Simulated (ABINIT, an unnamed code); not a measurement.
Planning a run of ABINIT 10.8.3 on AgBr (Fm-3m). The input:

```
acell 3*1.0 Angstrom
rprim 
  -0.000000000000 2.870150000000 2.870150000000
  2.870150000000 0.000000000000 2.870150000000
  2.870150000000 2.870150000000 0.000000000000
ntypat 2
znucl 47 35
natom 2
typat 1 2
xred 
  0.000000000000 0.000000000000 0.000000000000
  0.500000000000 0.500000000000 0.500000000000
pp_dirpath "pseudos"
pseudos "Ag.upf, Br.upf"
ecut 39
ngkpt 4 4 4
nshiftk 1
shiftk 0 0 0
kptopt 1
chksymbreak 0
istwfk *1
occopt 1
irdwfk 1
optdriver 99
bs_calctype 1
mbpt_sciss 1.275 eV
bs_loband 6
nband 15
bs_exchange_term 1
bs_coulomb_term 11
bs_coupling 0
bs_algorithm 1
bs_freq_mesh 0 10 0.1 eV
zcut 0.15 eV
ecuteps 4
ecutwfn 19.5
inclvkb 2
irdscr 1
indata_prefix "in"
outdata_prefix "out"
tmpdata_prefix "tmp"
```

The database entry behind the starting cell differs from later determinations by our own check (about 0.6 % short of the room-temperature cell), so it need not match the best structure at ambient conditions.

```sh
OMP_NUM_THREADS=1 mpirun -n 4 abinit run.abi > log
```

**Question.** How long will it take on 4 MPI ranks of Intel Xeon 6975P-C (Granite Rapids), shared host, and how much memory?

It took 27 s; on shared hardware allow 13 s to 53 s. Peak host memory was 0.4 GiB.

The kernel grows as the square of the matrix size, and full diagonalisation as its cube.

[Paths, hosts, dates, memory and timing lines, banners, echoed tables and standing remarks are left out of the program output.]

[Logs are printed without paths, hosts, clocks, repeated set-up lines and the standing remarks that a program may print on its own settings, such as how far it seeks lower states.]

[Runs of the session that timed out or met a known fault of the program may be left out.]

[Hosts, paths, dates, database ids (printed as entryN), source tags and the programs' standing remarks are cut or masked in the printed files.]

[G0W0 gaps are taken among the corrected bands and points alone; a level outside them can change the order at an edge.]

[Where the unnamed code stands beside ABINIT at settings called matched, ABINIT's density can come from a denser mesh and the files from another edition; pairs whose starting gaps differed by over 0.03 eV were left out, so agreement reads better than it is.]
